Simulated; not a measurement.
## NbAgO3 (Pm-3m): following an unstable mode

Which phase does NbAgO3 (Pm-3m) fall into along its unstable mode, and how much energy does it gain?

Method: DFT PBEsol, scalar-relativistic, plane waves, PAW; PAW set soft_1.

### Step 1. The starting structure

The structure is cubic, space group Pm-3m (No. 221). The conventional cell has a = 3.950 Å, b = 3.950 Å, c = 3.950 Å, α = 90.00°, β = 90.00°, γ = 90.00°. Nb has 6 O at 1.98 Å nearest. Nearest to Ag lie 12 O at 2.79 Å. O has 2 Nb at 1.98 Å nearest. Farther neighbours and most contacts between anions are not listed.

### Step 2. Phonons on a q mesh

The cell comes from relaxations at this level that are not shown. Stability and thermal properties need the whole zone. Linear response on a 4×4×4 q mesh gives force constants as far as a supercell of that size would, and the tensors from the zone-centre run are typed in so that the long-range dipole term is interpolated apart.

File input.yaml:

```yaml
crystal:
  lattice:
    - [3.9502618676, 0.0, 0.0]
    - [0.0, 3.9502618676, 0.0]
    - [0.0, 0.0, 3.9502618676]
  atoms:
    - { symbol: Nb, position: [0.0, 0.0, 0.0] }
    - { symbol: Ag, position: [0.5, 0.5, 0.5] }
    - { symbol: O, position: [0.5, 0.0, 0.0] }
    - { symbol: O, position: [0.0, 0.5, 0.0] }
    - { symbol: O, position: [0.0, 0.0, 0.5] }
kpoints:
  mp_grid: { grid: [8, 8, 8] }
hamiltonian:
  xc: pbesol
  pseudopotentials: { kind: paw, paw: { folder: soft_1 }, xc_functional: pbe }
scf:
  occupations: { method: fixed }
output:
  eigenvalues: true
phonons:
  method: dfpt
  qmesh: [4, 4, 4]
  temperatures: { t_max: 1000, t_step: 50 }
  qpath:
    path:
      - [[0.0, 0.0, 0.0], [0.0, 0.5, 0.0], [0.5, 0.5, 0.0], [0.0, 0.0, 0.0], [0.5, 0.5, 0.5], [0.0, 0.5, 0.0]]
      - [[0.5, 0.5, 0.5], [0.5, 0.5, 0.0]]
    npoints: 10
  non_analytic_term:
    high_frequency_dielectric_tensor: [[7.9058, 0.0, 0.0], [0.0, 7.9058, 0.0], [0.0, 0.0, 7.9058]]
    born_effective_charges:
      - { species: Nb, tensor: [[9.7984, 0.0, 0.0], [0.0, 9.7984, 0.0], [0.0, 0.0, 9.7984]] }
      - { species: Ag, tensor: [[1.5883, 0.0, 0.0], [0.0, 1.5883, 0.0], [0.0, 0.0, 1.5883]] }
      - { species: O, tensor: [[-7.6545, 0.0, 0.0], [0.0, -1.8661, 0.0], [0.0, 0.0, -1.8661]] }
      - { species: O, tensor: [[-1.8661, 0.0, 0.0], [0.0, -7.6545, 0.0], [0.0, 0.0, -1.8661]] }
      - { species: O, tensor: [[-1.8661, 0.0, 0.0], [0.0, -1.8661, 0.0], [0.0, 0.0, -7.6545]] }
    source: "zone-centre run at this cell"
```

Launch:

```
> dft run input.yaml --threads 4 --pin off --max-ram 10240MiB --backend cpu --events-out ev --progress --plain --runs-dir out
```

Numbers of over 12 decimals in the logs are rounded to 6 here.

What it wrote:

```text
Engine: dft, aarch64-unknown-linux-gnu
Pseudopotentials: kind: paw
Pseudopotential: Nb, paw, valence charge 13, recommended cutoff 420 eV (normal), soft_1/Nb.paw
Pseudopotential: Ag, paw, valence charge 19, recommended cutoff 420 eV (normal), soft_1/Ag.paw
Pseudopotential: O, paw, valence charge 6, recommended cutoff 420 eV (normal), soft_1/O.paw
Functional definition: PBEsol
  exchange = pbesol_x
  correlation = pbesol_c
Crystal: 5 atoms, lattice volume = 61.642 Å³
Basis set: ecut = 420 eV, 1213 PW (Γ), exchange–correlation on 54×54×54 points (8 copies of the dense FFT grid, shifted against one another)
Bands: 30, of which v1, the nominal top of the filled ones, is band 25 counted from 1 (24 counted from 0)
Symmetry: 48 space group operations
k-points: 35 of 512
Non-local potential: Nb, projectors of the file, l = 0: 3, l = 1: 2, l = 2: 2, l = 3: 1
Non-local potential: Ag, projectors of the file, l = 0: 3, l = 1: 2, l = 2: 2, l = 3: 1
Non-local potential: O, projectors of the file, l = 0: 2, l = 1: 2, l = 2: 1
PAW form: soft (Blöchl's): semilocal exchange-correlation on the pseudo side does not see the compensation charge
PAW frozen core: Nb, regenerated for the run's functional, and the local potential with it (the file was generated under x = pbe(κ = 0.804, μ = 0.219515), c = pbe(β = 0.066725))
PAW frozen core: Ag, regenerated for the run's functional, and the local potential with it (the file was generated under x = pbe(κ = 0.804, μ = 0.219515), c = pbe(β = 0.066725))
PAW frozen core: O, regenerated for the run's functional, and the local potential with it (the file was generated under x = pbe(κ = 0.804, μ = 0.219515), c = pbe(β = 0.066725))
PAW one-centre angular grid: Nb, 590 points (default); XC on 64 Gauss nodes
PAW one-centre angular grid: Ag, 590 points (default); XC on 64 Gauss nodes
PAW one-centre angular grid: O, 110 points (default); XC on 64 Gauss nodes
Initial density: superposition of atomic densities (chi_scale 0.1, normalization cell, long waves kept (reshape's long-wave potential 0.01 eV rms))
Initial wavefunctions: pseudopotential atomic-orbital guess
Functional: x = pbesol(κ = 0.804, μ = 0.123457), c = pbesol(β = 0.046)
SCF iter   1: F=—  HF=-13703.012413 eV  |F-HF|=—  |Δ(HF+E_count)|=         —  Δρ=8.30e-2  dr2=4.71e0  ethr=3.10e-3  ⟨swp⟩=4.0  Hψ=3362  notcnv=0  defer=58
preconditioner: auto → Resta (q_TF=auto, 2.635 Å⁻¹)  ε∞=5.4  [insulator: Δε(μ)=1.488 eV  Ē_g=14.276 eV  n_scr=18 (ndim 8)  ℏωp=29.9 eV  f_vac=0.000  ε∞_Penn≈5.4]
SCF iter   2: F=—  HF=-13701.914535 eV  |F-HF|=—  |Δ(HF+E_count)|=    1.10e0  Δρ=3.82e-2  dr2=4.57e-1  ethr=3.10e-3  ⟨swp⟩=2.7  Hψ=2234  notcnv=0  defer=43
SCF iter   3: F=—  HF=-13701.843326 eV  |F-HF|=—  |Δ(HF+E_count)|=   7.12e-2  Δρ=1.53e-2  dr2=8.94e-2  ethr=9.14e-4  ⟨swp⟩=2.1  Hψ=1593  notcnv=0  defer=82
SCF iter   4: F=—  HF=-13701.841611 eV  |F-HF|=—  |Δ(HF+E_count)|=   1.71e-3  Δρ=4.64e-3  dr2=7.64e-3  ethr=1.79e-4  ⟨swp⟩=2.1  Hψ=1673  notcnv=0  defer=92
SCF iter   5: F=—  HF=-13701.841448 eV  |F-HF|=—  |Δ(HF+E_count)|=   1.63e-4  Δρ=1.17e-3  dr2=5.21e-4  ethr=1.53e-5  ⟨swp⟩=2.0  Hψ=1597  notcnv=0  defer=94
SCF iter   6: F=—  HF=-13701.841617 eV  |F-HF|=—  |Δ(HF+E_count)|=   1.69e-4  Δρ=2.61e-4  dr2=2.68e-5  ethr=1.04e-6  ⟨swp⟩=2.0  Hψ=1791  notcnv=0  defer=93
SCF iter   7: F=—  HF=-13701.841627 eV  |F-HF|=—  |Δ(HF+E_count)|=   9.77e-6  Δρ=3.84e-5  dr2=9.87e-7  ethr=5.36e-8  ⟨swp⟩=2.2  Hψ=1479  notcnv=0  defer=35
SCF iter   8: F=—  HF=-13701.841628 eV  |F-HF|=—  |Δ(HF+E_count)|=   6.28e-7  Δρ=8.22e-6  dr2=3.90e-8  ethr=1.97e-9  ⟨swp⟩=2.5  Hψ=1759  notcnv=0  defer=35
SCF iter   9: F=—  HF=-13701.841628 eV  |F-HF|=—  |Δ(HF+E_count)|=   1.92e-8  Δρ=2.24e-6  dr2=4.16e-9  ethr=7.80e-11  ⟨swp⟩=2.0  Hψ=1677  notcnv=0  defer=35
SCF iter  10: F=—  HF=-13701.841628 eV  |F-HF|=—  |Δ(HF+E_count)|=  2.29e-10  Δρ=4.93e-7  dr2=9.57e-11  ethr=8.32e-12  ⟨swp⟩=2.0  Hψ=1475  notcnv=0  defer=35
SCF iter  11: F=-13701.841628 eV  HF=-13701.841628 eV  |F-HF|=0.00e0  |Δ(HF+E_count)|=  3.64e-12  Δρ=1.27e-7  dr2=6.59e-12  ethr=1.00e-12  ⟨swp⟩=11.3  Hψ=5426  notcnv=0
SCF 1 converged in 11 iterations: F = -13701.841628 eV  dr2 = 6.59e-12
  greatest PAW one-centre occupation: 1.000 electrons in one spin orbital (limit 2), on the Ag atom at site 1 (counted from 0), in its partial waves of l = 0
NSCF: frozen V_eff on 35 k-points
NSCF: frozen V_eff on 125 k-points
DFPT response loops at q = (0, 0, 0) (fractional): preconditioner auto → Resta (q_TF=auto, 2.635 Å⁻¹)  ε∞=6.5 (no band partly filled); β = 1.00, the filter's whole step (`scf.mixing.beta` (0.50) is not read by the response loops at its default; to damp them type it under 1.00, their step now; it binds the ground state too); Broyden in place of MSR1
NSCF: frozen V_eff on 400 k-points
DFPT response loops at q = (0, 0, 0.25) (fractional): mixed as the last ones told, above
NSCF: frozen V_eff on 250 k-points
DFPT response loops at q = (0, 0, -0.5) (fractional): mixed as the last ones told, above
NSCF: frozen V_eff on 640 k-points
DFPT response loops at q = (0, 0.25, 0.25) (fractional): mixed as the last ones told, above
NSCF: frozen V_eff on 400 k-points
DFPT response loops at q = (0, 0.25, -0.5) (fractional): mixed as the last ones told, above
NSCF: frozen V_eff on 250 k-points
DFPT response loops at q = (0, -0.5, -0.5) (fractional): mixed as the last ones told, above
NSCF: frozen V_eff on 1024 k-points
DFPT response loops at q = (0.25, 0.25, 0.25) (fractional): mixed as the last ones told, above
NSCF: frozen V_eff on 640 k-points
DFPT response loops at q = (0.25, 0.25, -0.5) (fractional): mixed as the last ones told, above
NSCF: frozen V_eff on 400 k-points
DFPT response loops at q = (0.25, -0.5, -0.5) (fractional): mixed as the last ones told, above
NSCF: frozen V_eff on 250 k-points
DFPT response loops at q = (-0.5, -0.5, -0.5) (fractional): mixed as the last ones told, above
SCF converged after 11 iterations
Free energy (F): -13701.841628 eV
Harris-Foulkes:  -13701.841628 eV  (|F-HF|=0.00e0)
Internal energy: -13701.841628 eV  (E = F + TS)
E sigma→0 (E₀):  -13701.841628 eV
Fermi energy:    10.717965 eV
--- Per-component energies (eV) ---
  E_band       = -422.876056
  E_kinetic    = 1345.166130
  E_local      = -4078.911941  (includes V_loc(G=0)·N_el)
  E_nonlocal   = 285.634573
  E_hartree    = 1722.390813
  E_xc         = -532.263383
  E_vxc        = -669.622443  (∫ρ·V_xc dr)
  E_paw        = -7385.765861  (= ΣΔE_a)
  E_vpaw       = -749.926686  (= ΣTr[D̂ρ^β])
  E_aug_tail   = 0.002596  (compensation charges beyond the density's cutoff)
  E_ewald      = -5058.711867
  E_core_change = 0.617313  (= ΣΔE_core)
  E_smearing   = -0.000000  (= −TS)
  E_closure    = 0.000000  (closes the sum)
  Σ components = -13701.841628   (vs F -13701.841628, Δ=0.00e0)
--- Band table (eV; the first three rows and the last of 35) ---
  k-point 0: bands = [... 21 lower, 9.2286, 9.5980, 9.5980, 9.5980, 12.3014, 12.3014, 12.3014, 12.3728, ... 1 higher]
  k-point 1: bands = [... 21 lower, 9.4784, 9.6498, 9.6705, 9.6705, 12.2760, 12.7232, 12.7232, 12.7756, ... 1 higher]
  k-point 2: bands = [... 21 lower, 9.3595, 10.0838, 10.0998, 10.0998, 12.2134, 13.6170, 13.6170, 13.6968, ... 1 higher]
  k-point 34: bands = [... 21 lower, 9.4164, 10.3595, 10.3595, 10.3595, 14.0650, 15.9615, 15.9615, 15.9615, ... 1 higher]
--- Phonons (Γ-DFPT): 4 representative perturbations + reference (Σ response iterations 12) ---
  ASR residual: 3.397e-4 → 0.000e0 eV/Å²; symmetrization residual: 9.013e-6 eV/Å²
  ASR residual per site (eV/Å²): 2.14e-4 5.03e-5 3.40e-4 3.40e-4 3.40e-4
  Γ frequencies (cm⁻¹): -179.23 -179.23 -179.23 0.00 0.00 0.00 56.28 56.28 56.28 105.96 105.96 105.96 499.00 499.00 499.00
--- Phonons (arbitrary-q DFPT): 10 irreducible q on the 4×4×4 mesh ---
  q = [0.0000, 0.0000, 0.0000] (star 1, of the zone-centre solve; hermiticity 1.79e-6, symmetrization 1.47e-12): -179.23 -179.23 -179.23 -0.00 0.00 0.00 56.28 56.28 56.28 105.96 105.96 105.96 499.00 499.00 499.00
  q = [0.0000, 0.0000, 0.2500] (star 6, 9 solved perturbations in 1560 linear systems a pass and spin channel, the states on 200 of 512 k-point pairs; hermiticity 5.00e-7, symmetrization 1.36e-12): -138.78 -138.78 34.15 34.15 55.82 55.82 59.67 127.94 181.05 189.84 189.84 372.64 492.01 492.01 811.16
  q = [0.0000, 0.0000, -0.5000] (star 3, 9 solved perturbations in 975 linear systems a pass and spin channel, the states on 125 of 512 k-point pairs; hermiticity 4.27e-7, symmetrization 1.42e-12): -122.50 -122.50 41.51 41.51 48.94 48.94 73.27 142.37 228.17 257.79 257.79 410.27 482.22 482.22 825.60
  q = [0.0000, 0.2500, 0.2500] (star 12, 9 solved perturbations in 2460 linear systems a pass and spin channel, the states on 320 of 512 k-point pairs; hermiticity 6.89e-7, symmetrization 9.09e-14): -95.81 -35.48 34.90 43.01 49.21 158.42 164.01 164.87 201.90 232.91 257.08 375.25 483.85 533.85 841.95
  q = [0.0000, 0.2500, -0.5000] (star 12, 15 solved perturbations on 200 of 512 k-point pairs; hermiticity 4.71e-7, symmetrization 9.24e-15): -88.67 -76.76 41.63 42.29 44.14 165.38 179.82 201.61 256.42 256.47 323.61 398.82 472.57 534.51 859.52
  q = [0.0000, -0.5000, -0.5000] (star 3, 9 solved perturbations in 975 linear systems a pass and spin channel, the states on 125 of 512 k-point pairs; hermiticity 4.53e-7, symmetrization 1.68e-13): -162.33 -85.56 40.84 40.84 43.19 201.22 201.22 255.16 255.16 358.20 358.20 383.27 459.32 538.82 884.31
  q = [0.2500, 0.2500, 0.2500] (star 8, 4 solved perturbations in 1376 linear systems a pass and spin channel, the states on 512 of 512 k-point pairs; hermiticity 6.62e-7, symmetrization 7.72e-13): -46.37 33.67 33.67 42.03 42.03 42.24 212.84 212.84 234.91 294.93 294.93 373.42 519.94 519.94 869.18
  q = [0.2500, 0.2500, -0.5000] (star 12, 9 solved perturbations in 2460 linear systems a pass and spin channel, the states on 320 of 512 k-point pairs; hermiticity 3.85e-7, symmetrization 6.92e-13): -92.80 21.27 40.29 41.95 45.18 60.69 207.40 228.81 313.24 314.84 331.37 389.80 506.05 524.01 886.52
  q = [0.2500, -0.5000, -0.5000] (star 6, 9 solved perturbations in 1560 linear systems a pass and spin channel, the states on 200 of 512 k-point pairs; hermiticity 4.27e-7, symmetrization 1.43e-13): -159.11 -35.81 -35.81 44.71 44.71 46.08 214.69 317.54 317.54 360.89 360.89 377.00 497.44 516.67 906.48
  q = [-0.5000, -0.5000, -0.5000] (star 1, 4 solved perturbations in 350 linear systems a pass and spin channel, the states on 125 of 512 k-point pairs; hermiticity 6.18e-8, symmetrization 1.13e-12): -155.93 -155.93 -155.93 48.51 48.51 48.51 334.11 334.11 334.11 370.49 370.49 370.49 492.61 492.61 923.82
  sum rule: each row above includes the acoustic sum rule's correction from the zone centre's row sums; it moved no ω² by more than (2.40 cm⁻¹)²
  mesh force constants: q→R imaginary residual 7.60e-19; ASR residual 3.397e-4 → 0.000e0 eV/Å²; symmetrization residual 1.421e-14 eV/Å²
  interpolated dispersion: 63 rows × 15 modes
  density of states and harmonic sums: on the 16×16×16 q-mesh, interpolated from the force constants of a 4×4×4 supercell (with the dipole–dipole term of supplied tensors)
  largest difference from the sums on the solved wave vectors: F 3.46e-2 eV, S 5.83e-5 and C_V 2.35e-5 eV/K
  zero-point energy: 0.229812 eV/cell   skipped modes (ω ≤ 0): 286, of them read as no rigid motion or as one in doubt: 283 (1.584e0 modes/cell left out, lowest -179.23 cm⁻¹)   left out of the sums: 1.06e-1 of the cell's modes: C_V's classical limit lies that fraction below 3 k_B per atom; for a crystal, a wire or a layer, F and S can be off by more, and a phonons.interpolated_qmesh denser along its periods is the remedy for the sampling
```

The job ended after 12 min (4 threads of Arm Neoverse V2, shared host; peak memory 2.3 GiB; 47 min of CPU time).

This step gave:

```yaml
gap_on_the_k_mesh: 1.403 eV
volume_per_atom: 12.33 Å³
sum_rule_residual_before_enforcement: 3.40e-4 eV/Å²
lowest_frequency_on_the_path: -179.2 cm⁻¹
point_group: m-3m
highest_frequency_on_the_path_or_at_a_solved_wavevector: 923.8 cm⁻¹
highest_optical_mode_at_the_zone_centre_no_lo_to_term: 499 cm⁻¹
lowest_optical_zone_centre_mode: -179.2 cm⁻¹
lowest_mode_on_the_q_mesh_acoustic_modes_at_gamma_apart: -179.2 cm⁻¹
```

Frequencies (cm⁻¹) solved at each irreducible wavevector; negative means imaginary. Frequencies by wavevector, by row:

| q in reciprocal lattice units | star | mode 1 | mode 2 | mode 3 | mode 4 | mode 13 | mode 14 | mode 15 |
| --- | --- | --- | --- | --- | --- | --- | --- | --- |
| 0 0 0 | 1 | -179.2 | -179.2 | -179.2 | 0 | 499 | 499 | 499 |
| 0 0 0.25 | 6 | -138.8 | -138.8 | 34.1 | 34.1 | 492 | 492 | 811.2 |
| 0 0 -0.5 | 3 | -122.5 | -122.5 | 41.5 | 41.5 | 482.2 | 482.2 | 825.6 |
| 0 0.25 0.25 | 12 | -95.8 | -35.5 | 34.9 | 43 | 483.9 | 533.9 | 842 |
| 0 0.25 -0.5 | 12 | -88.7 | -76.8 | 41.6 | 42.3 | 472.6 | 534.5 | 859.5 |
| 0 -0.5 -0.5 | 3 | -162.3 | -85.6 | 40.8 | 40.8 | 459.3 | 538.8 | 884.3 |
| 0.25 0.25 0.25 | 8 | -46.4 | 33.7 | 33.7 | 42 | 519.9 | 519.9 | 869.2 |
| 0.25 0.25 -0.5 | 12 | -92.8 | 21.3 | 40.3 | 42 | 506.1 | 524 | 886.5 |
| 0.25 -0.5 -0.5 | 6 | -159.1 | -35.8 | -35.8 | 44.7 | 497.4 | 516.7 | 906.5 |
| -0.5 -0.5 -0.5 | 1 | -155.9 | -155.9 | -155.9 | 48.5 | 492.6 | 492.6 | 923.8 |

Interpolated from a 4×4×4 q mesh, with the LO-TO term (at Γ the limit along the path; where Γ stands inside the path, tables give the limit on arrival). The phonon branches at the labelled points (cm⁻¹):

| point | branch 1 | branch 2 | branch 3 | branch 4 | branch 12 | branch 13 | branch 14 | branch 15 |
| --- | --- | --- | --- | --- | --- | --- | --- | --- |
| Γ | -179 | -179 | 0 | 0 | 344 | 499 | 499 | 787 |
| halfway | -139 | -139 | 34 | 34 | 373 | 492 | 492 | 811 |
| X | -122 | -122 | 42 | 42 | 410 | 482 | 482 | 826 |
| halfway | -89 | -77 | 42 | 42 | 399 | 473 | 534 | 860 |
| M | -162 | -86 | 41 | 41 | 383 | 459 | 539 | 884 |
| halfway | -96 | -36 | 35 | 43 | 375 | 484 | 534 | 842 |
| Γ | -179 | -179 | 0 | 0 | 344 | 499 | 499 | 787 |
| halfway | -46 | 34 | 34 | 42 | 373 | 520 | 520 | 869 |
| R | -156 | -156 | -156 | 48 | 370 | 493 | 493 | 924 |
| halfway | -93 | 21 | 40 | 42 | 390 | 506 | 524 | 886 |
| X | -122 | -122 | 42 | 42 | 410 | 482 | 482 | 826 |
| jump to R | -156 | -156 | -156 | 48 | 370 | 493 | 493 | 924 |
| halfway | -159 | -36 | -36 | 45 | 377 | 497 | 517 | 906 |
| M | -162 | -86 | 41 | 41 | 383 | 459 | 539 | 884 |

Symmetry leaves 10 wavevectors to solve. The lowest mode among them, the acoustic zeros apart, lies at Γ and is imaginary, 179.2i cm⁻¹, so the energy falls along it.

### Step 3. The mode frozen in, largest atomic shift 0 Å

The mode followed lies at Γ with frequency 179.2i cm⁻¹ and is 3-fold degenerate, the softest among the wavevectors solved. At small amplitude the distorted cell has space group no. 99 by a symmetry search on the positions. The undistorted cell that holds it gives the zero of energy on the same k mesh.

input.yaml, the sections that differ from step 2:

```yaml
scf:
  occupations: { method: gaussian, width: 0.02 }
output:
  forces: true
  stress: true
  eigenvalues: true
# crystal, kpoints, hamiltonian: as in step 2
# phonons: removed
```

What it wrote:

```text
[...]
Crystal: 5 atoms, lattice volume = 61.642 Å³
Basis set: ecut = 420 eV, 1213 PW (Γ), exchange–correlation on 54×54×54 points (8 copies of the dense FFT grid, shifted against one another)
Bands: 30, of which v1, the nominal top of the filled ones, is band 25 counted from 1 (24 counted from 0)
Symmetry: 48 space group operations
[...]
k-points: 35 of 512
[...]
--- Band table (eV; the first three rows and the last of 35) ---
  k-point 0: bands = [... 21 lower, 9.2285, 9.5979, 9.5979, 9.5979, 12.3014, 12.3014, 12.3014, 12.3728]
  k-point 1: bands = [... 21 lower, 9.4783, 9.6498, 9.6705, 9.6705, 12.2760, 12.7233, 12.7233, 12.7755]
  k-point 2: bands = [... 21 lower, 9.3594, 10.0838, 10.0997, 10.0997, 12.2134, 13.6171, 13.6171, 13.6968]
  k-point 34: bands = [... 21 lower, 9.4164, 10.3594, 10.3594, 10.3594, 14.0650, 15.9615, 15.9615, 15.9615]
[key lines of the parts left out:]
SCF converged after 8 iterations
Free energy (F): -13701.841628 eV
Fermi energy:    11.419629 eV
P = ⅓ Tr σ = -0.0093 GPa (-0.093 kbar)
```

Run time: 1.1 s. Hardware: 4 threads; peak memory 0.38 GiB.

Numbers from this step:

```yaml
pressure: -0.009276 GPa
energy_from_the_undistorted_cell: 0 meV/atom
```

At this level the gap is 1.40 eV on the k-mesh of the self-consistent run, which can miss the band edges.

### Step 4. The mode frozen in, largest atomic shift 0.08 Å

The atoms are moved along the unstable eigenvector, the largest shift by 0.08 Å, with the cell fixed.

input.yaml, the sections that differ from step 3:

```yaml
crystal:
  lattice:
    - [3.9502618676, 0.0, 0.0]
    - [0.0, 3.9502618676, 0.0]
    - [0.0, 0.0, 3.9502618676]
  atoms:
    - { symbol: Nb, position: [0.0, 0.008867582, 0.0] }
    - { symbol: Ag, position: [0.5, 0.5009037223, 0.5] }
    - { symbol: O, position: [0.5, -0.020251822, 0.0] }
    - { symbol: O, position: [0.0, 0.4829164352, 0.0] }
    - { symbol: O, position: [0.0, -0.020251822, 0.5] }
# kpoints, hamiltonian, scf, output: as in step 3
```

What it wrote:

```text
[...]
Crystal: 5 atoms, lattice volume = 61.642 Å³
Basis set: ecut = 420 eV, 1213 PW (Γ), exchange–correlation on 54×54×54 points (8 copies of the dense FFT grid, shifted against one another)
Bands: 30, of which v1, the nominal top of the filled ones, is band 25 counted from 1 (24 counted from 0)
Symmetry: 8 space group operations
[...]
k-points: 75 of 512 (time reversal used)
[...]
--- Band table (eV; the first three rows and the last of 75) ---
  k-point 0: bands = [... 21 lower, 9.3473, 9.4670, 9.4877, 9.4877, 12.3465, 12.3577, 12.6464, 12.6464]
  k-point 1: bands = [... 21 lower, 9.4511, 9.5958, 9.6076, 9.7207, 12.6285, 12.7346, 12.7638, 12.9349]
  k-point 2: bands = [... 21 lower, 9.2993, 9.9888, 10.0285, 10.1303, 12.5862, 13.6474, 13.6558, 13.7085]
  k-point 74: bands = [... 21 lower, 9.4154, 10.3197, 10.3197, 10.3993, 13.9875, 15.9789, 15.9789, 16.0464]
[key lines of the parts left out:]
SCF converged after 8 iterations
Free energy (F): -13701.853321 eV
Fermi energy:    11.457338 eV
P = ⅓ Tr σ = 0.6669 GPa (6.669 kbar)
```

It took 3.5 s on 4 threads; peak memory 0.46 GiB.

Numbers from this step:

```yaml
pressure: 0.6669 GPa
gap_on_the_k_mesh: 1.422 eV
energy_from_the_undistorted_cell: -2.339 meV/atom
```

The energy, extrapolated to zero smearing, is -2.34 meV/atom against the undistorted cell.

The run ends at a pressure of 0.67 GPa, with forces up to 0.18 eV/Å.

[end of part 1 of 3]

[Logs are printed without paths, hosts, clocks, repeated set-up lines and the standing remarks that a program may print on its own settings, such as how far it seeks lower states.]

[Hosts, paths, dates, database ids (printed as entryN), source tags and the programs' standing remarks are cut or masked in the printed files.]
